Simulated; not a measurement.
### Molecular dynamics of ionic liquid MMIM+ dicyanamide with Li salt at 350 K (69 atoms)

The cell holds 69 atoms: 23 C, 18 N, 27 H and 1 Li. Its edges and angles: a = 9.214 Å, b = 9.214 Å, c = 9.214 Å, α = 90.0°, β = 90.0°, γ = 90.0°. 3 MMIM+, 4 dicyanamide, 1 Li+ placed at random, at 1.19 g/cm^3; overlaps pushed apart, then 10 ps at 700 K with Joung-Cheatham ions (J. Phys. Chem. B 112, 9020 (2008)); MMFF94 bonds, angles, torsions, charges and radii (Halgren, J. Comput. Chem. 17, 490 (1996)) in harmonic and 12-6 forms; charges of ions scaled by 0.8. Snapshot after 30 ps at 350 K and fixed volume.

```yaml
method: Kohn-Sham DFT, LDA, PAW (set soft_2), plane waves
program: unnamed code
settings_of_one_run: cutoff 420 eV, 1×1×1 k-mesh, fixed occupations
cost: 3 runs, 5 min in all on 4 threads of Arm Neoverse V2, shared host (the runs of this entry)
notes: One k-point samples the zone, so gaps and level spacings can miss the band edges. The run spans 0.10 ps, too short for its means to be equilibrium values. Between filled and empty levels lie 2.77 eV (at Γ alone); a semilocal functional tends to put such gaps too low. In a disordered cell it changes from sample to sample and from frame to frame. The pressure of a single frame lacks the kinetic term, about 0.77 GPa here. The functional has no dispersion term, which matters for the binding between molecules or layers, where LDA binds through overlap of densities alone.
mean_temperature_second_half: 631.8 K
temperature_swing_second_half: 63.66 K
slope_of_the_conserved_energy_against_time_by_least_squares: 0.083 meV/atom/ps
free_energy_per_atom: -187.4106 eV/atom
pressure: 0.7142 GPa
r_m_s_force_component: 1.375 eV/Å
spacing_of_highest_filled_and_lowest_empty_level: 2.765 eV
wall_time_of_the_3_dft_runs: 5 min
```

Over the second half of 100 fs the temperature averages 632 K with swings of 64 K r.m.s. The conserved energy stays within 0.16 meV/atom, peak to peak. The mean temperature of 632 K lies well off the 350 K of the input: without a thermostat, the energy that the start releases heats the cell.

[Logs are printed without paths, hosts, clocks, repeated set-up lines and the standing remarks that a program may print on its own settings, such as how far it seeks lower states.]

[Hosts, paths, dates, database ids (printed as entryN), source tags and the programs' standing remarks are cut or masked in the printed files.]

[The MMFF94 radii named for the starting cell were scaled by 0.96; in molecules described by MMFF94, hydrogen bound to N, O or S took a small fixed 12-6 site in their place.]
